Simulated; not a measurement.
# Magnetic state of TbCuGe from several starts, part 3 of 3

Does TbCuGe prefer parallel or opposed moments?

Plane-wave spin-polarised DFT; first run at PBE with U = 6 eV on Tb f; each input names its own settings.

So far, largest site moment (μB): step 2 (start 1: ferro ++) 6.05; step 3 (run 2 (antiferro q=(0,1/2,0) +−−+)) 6.07; step 4 (start 3: antiferro +−) 6.07; step 7 (start 6: antiferro q=(0,0,1/2) +−+−) 6.07.

In doubt: a part-filled 4f shell, where there is one, can sit in one of many states (steps 9, 10), so energies may not be the lowest and differences between runs may mislead.

**9. Order 8, typed as antiferro +−**

Level of this step: PBE with U = 6 eV on Tb f; plane-wave spin-polarised DFT, collinear, default PAW files, self-consistent single point.

An open shell under U can end in several orbital states, so this order is run again from the occupation matrices of the lowest run so far.

input.yaml reads:

```yaml
crystal:
  lattice:
    - [4.2196951254, 0.0, 0.0]
    - [-2.1098475627, 3.6543631748, 0.0]
    - [0.0, 0.0, 7.38856615]
  atoms:
    - { symbol: Tb, position: [0.0, 0.0, 0.75217883], spin: 6.0 }
    - { symbol: Tb, position: [0.0, 0.0, 0.25217883], spin: -6.0 }
    - { symbol: Cu, position: [0.66666667, 0.33333333, 0.52599314] }
    - { symbol: Cu, position: [0.33333333, 0.66666667, 0.02599314] }
    - { symbol: Ge, position: [0.33333333, 0.66666667, 0.48232703] }
    - { symbol: Ge, position: [0.66666667, 0.33333333, 0.98232703] }
magnetization:
  spin_polarized: true
kpoints:
  mp_grid: { grid: [12, 12, 6] }
hamiltonian:
  xc: pbe
  hubbard:
    occupation_matrices:
      a0_more:
        matrix:
          - [0.9964, 0.0, 0.0, 0.0, 0.0, 0.0, -0.0006]
          - [0.0, 0.9958, 0.0, 0.0, 0.0, 0.0, 0.0]
          - [0.0, 0.0, 0.9958, 0.0, 0.0, 0.0, 0.0]
          - [0.0, 0.0, 0.0, 0.996, 0.0, 0.0, 0.0]
          - [0.0, 0.0, 0.0, 0.0, 0.996, 0.0, 0.0]
          - [0.0, 0.0, 0.0, 0.0, 0.0, 0.9955, 0.0]
          - [-0.0006, 0.0, 0.0, 0.0, 0.0, 0.0, 0.9962]
      a0_less:
        matrix:
          - [0.5636, 0.0, -0.0022, -0.001, 0.0, 0.0, -0.4924]
          - [0.0, 0.0045, 0.0, 0.0, 0.0003, 0.0, 0.0]
          - [-0.0022, 0.0, 0.0045, 0.0003, 0.0, 0.0, 0.0019]
          - [-0.001, 0.0, 0.0003, 0.0075, 0.0, 0.0, 0.0008]
          - [0.0, 0.0003, 0.0, 0.0, 0.0075, 0.0, 0.0]
          - [0.0, 0.0, 0.0, 0.0, 0.0, 0.0032, 0.0]
          - [-0.4924, 0.0, 0.0019, 0.0008, 0.0, 0.0, 0.4398]
      a1_more:
        matrix:
          - [0.9964, 0.0, 0.0, 0.0, 0.0, 0.0, 0.0005]
          - [0.0, 0.9958, 0.0, 0.0, 0.0, 0.0, 0.0]
          - [0.0, 0.0, 0.9958, 0.0, 0.0, 0.0, 0.0]
          - [0.0, 0.0, 0.0, 0.996, 0.0, 0.0, 0.0]
          - [0.0, 0.0, 0.0, 0.0, 0.996, 0.0, 0.0]
          - [0.0, 0.0, 0.0, 0.0, 0.0, 0.9955, 0.0]
          - [0.0005, 0.0, 0.0, 0.0, 0.0, 0.0, 0.9962]
      a1_less:
        matrix:
          - [0.5633, 0.0, 0.0022, -0.001, 0.0, 0.0, 0.4926]
          - [0.0, 0.0046, 0.0, 0.0, -0.0002, 0.0, 0.0]
          - [0.0022, 0.0, 0.0046, -0.0002, 0.0, 0.0, 0.0019]
          - [-0.001, 0.0, -0.0002, 0.0075, 0.0, 0.0, -0.0009]
          - [0.0, -0.0002, 0.0, 0.0, 0.0075, 0.0, 0.0]
          - [0.0, 0.0, 0.0, 0.0, 0.0, 0.0033, 0.0]
          - [0.4926, 0.0, 0.0019, -0.0009, 0.0, 0.0, 0.4398]
    sites:
      - { site: 0, l: f, u_eff: 6.0, starting_ns: [{ spin: up, occupation_matrix: a0_more }, { spin: down, occupation_matrix: a0_less }] }
      - { site: 1, l: f, u_eff: 6.0, starting_ns: [{ spin: up, occupation_matrix: a1_less }, { spin: down, occupation_matrix: a1_more }] }
scf:
  occupations: { method: fermi_dirac, width: 0.05 }
  lower_state_search: "off"
checkpoint:
  write: ground.run
  compress: false
  write_wavefunctions: false
  write_every: 100000
```

The run is started by

```sh
$ dft run input.yaml --threads 4 --pin off --max-ram 8192MiB --backend cpu --events-out ev --progress --plain --runs-dir out
```

Numbers of over 12 decimals in the logs are rounded to 6 here.

The program printed:

```text
[...]
Crystal: 6 atoms, lattice volume = 113.934 Å³
Basis set: ecut = 420 eV, 2251 PW (Γ)
Bands: 70, of which v1, the nominal top of the filled ones, is band 52 counted from 1 (51 counted from 0)
Symmetry: 2 space group operations
k-points: 242 of 864 (time reversal used)
[...]
Starting moments: Σ|m| = 12 μB on 2 of 6 sites
[...]
Free energy (F): -41730.891555 eV
[...]
Internal energy: -41730.882424 eV  (E = F + TS)
E sigma→0 (E₀):  -41730.886990 eV
Entropy (-TS):   -0.009131 eV (-1.522 meV/atom)
Fermi energy:    14.312927 eV
[...]
--- Specified on-site occupations, and those of the state reported ---
  electrons in the specified blocks: 16.0046 specified, 16.0035 found
[...]
Occupation matrices written to <dir>
[key lines of the parts left out:]
SCF converged after 18 iterations
Magnetization: -0.0000 μB (52.0000 up, 52.0000 down)
```

Elapsed: 3.3 min, on 4 threads of Arm Neoverse V1, shared host; peak memory 3.1 GiB; 13 min of CPU time.

The run ends antiferromagnetic, with moments up to 6.07 μB, 0.769 meV an atom below the first run in free energy.

It ends on the same state as the earlier run of this order.

**10. Start 9: ferro ++**

The same order again, its shells started from the orbital state of the lowest run.

input.yaml, as its differences from that of step 9:

```diff
@@ -7,3 +7,3 @@
     - { symbol: Tb, position: [0.0, 0.0, 0.75217883], spin: 6.0 }
-    - { symbol: Tb, position: [0.0, 0.0, 0.25217883], spin: -6.0 }
+    - { symbol: Tb, position: [0.0, 0.0, 0.25217883], spin: 6.0 }
     - { symbol: Cu, position: [0.66666667, 0.33333333, 0.52599314] }
@@ -58,3 +58,3 @@
       - { site: 0, l: f, u_eff: 6.0, starting_ns: [{ spin: up, occupation_matrix: a0_more }, { spin: down, occupation_matrix: a0_less }] }
-      - { site: 1, l: f, u_eff: 6.0, starting_ns: [{ spin: up, occupation_matrix: a1_less }, { spin: down, occupation_matrix: a1_more }] }
+      - { site: 1, l: f, u_eff: 6.0, starting_ns: [{ spin: up, occupation_matrix: a1_more }, { spin: down, occupation_matrix: a1_less }] }
 scf:
```

The program printed:

```text
[...]
Crystal: 6 atoms, lattice volume = 113.934 Å³
Basis set: ecut = 420 eV, 2251 PW (Γ)
Bands: 70, of which v1, the nominal top of the filled ones, is band 52 counted from 1 (51 counted from 0)
Symmetry: 2 space group operations
k-points: 242 of 864 (time reversal used)
[...]
Starting moments: Σ|m| = 12 μB on 2 of 6 sites
[...]
Free energy (F): -41730.886944 eV
[...]
Internal energy: -41730.876555 eV  (E = F + TS)
E sigma→0 (E₀):  -41730.881750 eV
Entropy (-TS):   -0.010389 eV (-1.731 meV/atom)
Fermi energy:    14.275846 eV
[...]
--- Specified on-site occupations, and those of the state reported ---
  electrons in the specified blocks: 16.0046 specified, 16.0078 found
[...]
Occupation matrices written to <dir>
[key lines of the parts left out:]
SCF converged after 20 iterations
Magnetization: 12.1323 μB (58.0662 up, 45.9338 down)
```

Elapsed: 3.9 min, on 4 threads; peak memory 3 GiB; 15 min of CPU time.

The run ends ferromagnetic, with moments up to 6.05 μB.

It ends on the same state as the earlier run of this order.

**11. Energies of the orders**

Lowest of the starts tried; no proof of the ground state. Ranking, by row:

| typed order | final state | order kept | energy over the lowest (meV an atom) | energy (meV a magnetic atom) | largest moment (μB) | net moment (μB a cell) | atoms |
| --- | --- | --- | --- | --- | --- | --- | --- |
| antiferro q=(0,0,1/2) +-+- | antiferromagnetic | yes | 0 | 0 | 6.067 | 0 | 12 |
| antiferro q=(0,1/2,0) +--+ | antiferromagnetic | yes | 0.209 | 0.628 | 6.067 | 0 | 12 |
| antiferro +- | antiferromagnetic | yes | 0.398 | 1.195 | 6.065 | 0 | 6 |
| ferro ++ | ferromagnetic | yes | 1.167 | 3.501 | 6.05 | 12.13 | 6 |

**12. Summary of results**

* lowest state found: antiferromagnetic (typed antiferro q=(0,0,1/2) +−+−)
* largest site moment in that state: 6.07 μB
* net moment a cell in that state: 0 μB
* next state: antiferromagnetic, 0.628 meV a magnetic atom higher

What this shows: Of the runs that finished, the antiferromagnetic state from the start «antiferro q=(0,0,1/2) +−+−» lies lowest, with moments up to 6.07 μB, 0.63 meV a magnetic atom below the next, another antiferromagnetic state. The two lowest states lie so close that the mesh, the functional or spin–orbit coupling could swap them. The moments on Tb change by no more than 1 % between the orders, so they keep their size. Not in the ranking, since the run did not finish: «antiferro q=(0,1/2,1/2) +−+−» and «antiferro q=(0,1/2,0) +−+−». These are free energies at a smearing of 0.05 eV; extrapolated to zero width the step to the next state is 0.801 meV a magnetic atom.

**Limits.** Only free energies at a smearing of 0.05 eV are compared; with states at the Fermi level the differences shift at zero width. Only 4 distinct end states were reached, which is no proof of the ground state: further patterns and wavevectors are not in the ranking. The cell is a computed entry of a database, at its computed volume; whether it is the phase that this substance takes at low temperature was not checked, so the results belong to this structure alone. The program's own search for lower states was off in the run that this rests on. Open f shells have many stationary orbital fillings and no spin–orbit coupling acts here, so the state need not be the lowest and spin-only moments miss the orbital part.

[Logs and program files are shortened in this print: banners, set-up blocks, solver, clock and traceback lines can be left out without a mark of their own.]

[Logs are printed without paths, hosts, clocks, repeated set-up lines and the standing remarks that a program may print on its own settings, such as how far it seeks lower states.]

[Hosts, paths, dates, database ids (printed as entryN), source tags and the programs' standing remarks are cut or masked in the printed files.]

[Where a cell is said to come from a database of computed structures, the database is the Materials Project.]
